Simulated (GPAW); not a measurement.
# Optical spectrum of Cu2Se (Berzelianite), level by level, part 2 of 2

How far do the settings move the optical read-outs of Cu2Se (Berzelianite)? The cell comes from an older database entry, whose edges can differ from later determinations, mostly by under a per cent.

GPAW 26.7.0; DFT, RPBE, plane-wave PAW (GPAW data sets), scalar-relativistic, RPA, optical limit.

So far. Step 6 (ALDA kernel): The centre of weight of the strongest loss peak goes from 18.4 to 18.7 eV, at about the same cost with the bands' step included (this step alone took 35 s, against 31 s). Step 7 (Broadening, 0.02 eV): The centre of weight of the strongest loss peak goes from 18.4 to 18.3 eV, at about the same cost with the bands' step included (this step alone took 34 s, against 31 s).

The database entry behind the starting cell is an old determination (1945), so it need not match the best structure at ambient conditions.

### Step 8. Coarser mesh, 8×8×8

The spectrum is a sum over the zone, so the mesh is the first thing to converge.

This step: DFT, RPBE, plane-wave PAW (GPAW data sets), scalar-relativistic, bands at fixed density (GPAW 26.7.0).

File nscf.py:

```python
from ase.dft.bandgap import bandgap
from gpaw import GPAW, FermiDirac

calc = GPAW('gs.gpw').fixed_density(kpts={'size': (8, 8, 8), 'gamma': True}, nbands=46, convergence={'bands': 40},
                                    occupations=FermiDirac(0.05), txt='nscf.txt')
print('gap (eV)', bandgap(calc, output=None)[0])
print('direct gap (eV)', bandgap(calc, direct=True, output=None)[0])
print('top band over the Fermi level (eV)', min(calc.get_eigenvalues(kpt=k)[39] for k in range(len(calc.get_ibz_k_points()))) - calc.get_fermi_level())
calc.write('full.gpw', mode='all')
```

The run is started by

```sh
$ OMP_NUM_THREADS=1 python nscf.py
```

Numbers of over 12 decimals in the logs are rounded to 6 here.

The log of the run:

```text
Diagonalizing LCAO Hamiltonian
Converting LCAO to pw mode
convergence criteria:
- Maximum integral of absolute [eigenst]ate change: 4e-08 eV^2 / valence electron
maximum number of iterations: 150

SCF iterations
|iter     |      energy | eigst |  dens |
|iter:   1||             | +3.25 |       |
|iter:   2||             | +1.80 |       |
|iter:   3||             | +0.81 |       |
[...]
|iter:  13||             | -6.33 |       |
|iter:  14||             | -7.01 |       |
|iter:  15||             | -7.61c|       |
SCF steps: 15
  __  _  _
 | _ |_)|_||  |
 |__||  | ||/\| - 26.7.0

Versions:
  Python: 3.12.14
  ASE:    3.29.0
  Numpy:  2.5.5
  Scipy:  1.18.1
  Libxc:  7.0.0

Input parameters:
  mode=PW(ecut=450.000000),
  convergence={'bands': 40},
  gpts=array([21, 21, 21]),
  kpts=MonkhorstPack(size=(8, 8, 8), gamma=True),
  maxiter=150,
  nbands=46,
  occupations=Occupations(name='fermi-dirac', width=0.05, fixmagmom=False),
  parallel={},
  xc=XC(name='RPBE')

--- standard output ---
gap (eV) 0.0
direct gap (eV) 0.0
top band over the Fermi level (eV) 29.821616
```

Wall time 42 s (1 thread of Intel Xeon Platinum 8488C (Sapphire Rapids), shared host); peak memory 0.18 GiB.

### Step 9. Dielectric function on the coarser mesh, 8×8×8

A change of the response mesh tests the sum over the zone.

This step: DFT, RPBE, plane-wave PAW (GPAW data sets), scalar-relativistic, RPA, optical limit (GPAW 26.7.0).

File df.py:

```python
from gpaw.response.df import DielectricFunction

df = DielectricFunction('full.gpw', frequencies={'type': 'nonlinear', 'domega0': 0.03, 'omega2': 8},
                        ecut=80,
                        eta=0.05,
                        nbands=40,
                        rate=0.2,
                        txt='df.txt')
for direction in ['x']:
    df.get_dielectric_function(xc='RPA', direction=direction, filename=f'df_{direction}.csv')
```

The run is started by

```sh
$ OMP_NUM_THREADS=1 python df.py
```

The log of the run:

```text
Using integrator: PointIntegrator
NonLinearFrequencyDescriptor(from 0.000 to 49.845 eV, 465 points)
Nonperiodic BCs:  [False False False]
Using integrator: PointIntegrator
NonLinearFrequencyDescriptor(from 0.000 to 49.845 eV, 465 points)
Nonperiodic BCs:  [False False False]
Using integrator: PointIntegrator

Calculating chi0 body with:
    Ground state adapter containing:
    Number of spins: 1
    Number of kpoints: 512
    Number of irreducible kpoints: 29
    Number of completely occupied states: 12
    Number of partially occupied states: 15

[...]
Integral kind: spectral function wings

Calculating drude chi0 with:
    Number of frequency points:465
    Plasma frequency decay rate: 0.2 eV

    Ground state adapter containing:
    Number of spins: 1
    Number of kpoints: 512
    Number of irreducible kpoints: 29
    Number of completely occupied states: 12
    Number of partially occupied states: 15

Symmetries of q_c:
    Direct symmetries (Uq -> q): 24
    Indirect symmetries (TUq -> q): 24
In total 48 allowed symmetries.

29 groups of equivalent kpoints. 94.3359375% reduction.

Integral kind: intraband
Plasma frequency:
[[0.6-0.j 0. -0.j 0. -0.j]
 [0. +0.j 0.6-0.j 0. +0.j]
 [0. +0.j 0. +0.j 0.6-0.j]]
```

Run time: 12 s. Hardware: 1 thread; peak memory 0.31 GiB.

Numbers from this step:

- centre of weight of the strongest loss peak in the window: 18.30 eV

The sum runs over mesh points 0.23 Å⁻¹ apart with no interpolation, so peaks are partly noise of the mesh, and the Drude plasma energy, a sum over the Fermi surface, isn't converged.

The Im ε has structure finer than the step of the table below, so its rows give means over 1 eV, whole bins alone (the curve runs from 0.619 to 29.5 eV). Peaks (eV: height): base run 0.7: 16.3, 1.0: 17.7, 1.3: 16.7, 2.1: 18.3, 2.7: 21.7, 3.7: 12.0; dielectric function on the coarser mesh, 8×8×8 1.0: 55.1, 1.7: 24.0, 2.2: 23.8, 2.6: 26.5, 3.7: 12.4.

The runs together. The Im ε by photon energy; means over each step:

```tsv
photon energy (eV)	base run	dielectric function on the coarser mesh, 8×8×8
2	15.5	17.6
3	12.4	10.8
4	10.1	10.4
5	8.13	7.96
6	7.87	7.81
7	4.43	4.62
8	3.91	3.63
9	2.51	2.62
10	2.13	2.18
11	1.35	1.37
12	1.06	1.07
13	0.949	0.914
14	0.803	0.813
15	0.698	0.705
16	0.617	0.626
17	0.546	0.543
18	0.574	0.544
19	0.562	0.587
20	0.433	0.447
21	0.370	0.354
22	0.375	0.378
23	0.346	0.351
24	0.321	0.316
25	0.312	0.314
26	0.302	0.288
27	0.286	0.304
28	0.268	0.271
```

The centre of weight of the strongest loss peak goes from 18.4 to 18.3 eV, in 25 % of the base run's time with the bands' step included (this step alone took 12 s, against 31 s).

### Step 10. The ladder

Times include the step that made the bands; memory is that of the last step alone.

Times are for 1 thread of Intel Xeon Platinum 8488C (Sapphire Rapids), shared host. The series side by side:

```tsv
no.	run	centre of weight of the strongest loss peak in the window (eV)	time	memory (GiB)
1	dielectric function, RPA	18.38	3.6 min	0.33
2	carrier damping, 0.4 eV	18.38	3.6 min	0.32
3	ALDA kernel	18.69	3.7 min	0.77
4	broadening, 0.02 eV	18.34	3.6 min	0.32
5	dielectric function on the coarser mesh, 8×8×8	18.30	55 s	0.31
```

### Step 11. Summary of results

| Item | Value |
| --- | --- |
| centre of weight of the strongest loss peak in the window, first axis | 18.4 eV |

What this shows: The centre of weight of the loss peak moves most in “ALDA kernel” (+2 %). It changes by under 1 % in “dielectric function on the coarser mesh, 8×8×8”, “broadening, 0.02 eV” and “carrier damping, 0.4 eV”. The carriers' damping of 0.2 eV is typed, not computed; it shapes the response at the lowest energies. The run has no spin polarisation; magnetic order or correlation, untested here, could change the spectrum. The curves end at 29 eV, about where the summed bands run out. In this version of GPAW the matrix elements of the optical limit are incomplete, which can lower ε − 1 by up to a tenth where first-row anions or d states rule, and shift it by more in d metals. GPAW's carrier term has the form −ωp²/(ω + i·rate)², which damps like twice the rate and fails at low energy, so the curves leave the lowest energies out. In the base run the sum runs over mesh points 0.12 Å⁻¹ apart with no interpolation, so peaks are partly noise of the mesh, and the Drude plasma energy, a sum over the Fermi surface, isn't converged.

[Machine, clock and banner lines and Python warnings are left out of the logs.]

[Logs are printed without paths, hosts, clocks, repeated set-up lines and the standing remarks that a program may print on its own settings, such as how far it seeks lower states.]

[Hosts, paths, dates, database ids (printed as entryN), source tags and the programs' standing remarks are cut or masked in the printed files.]
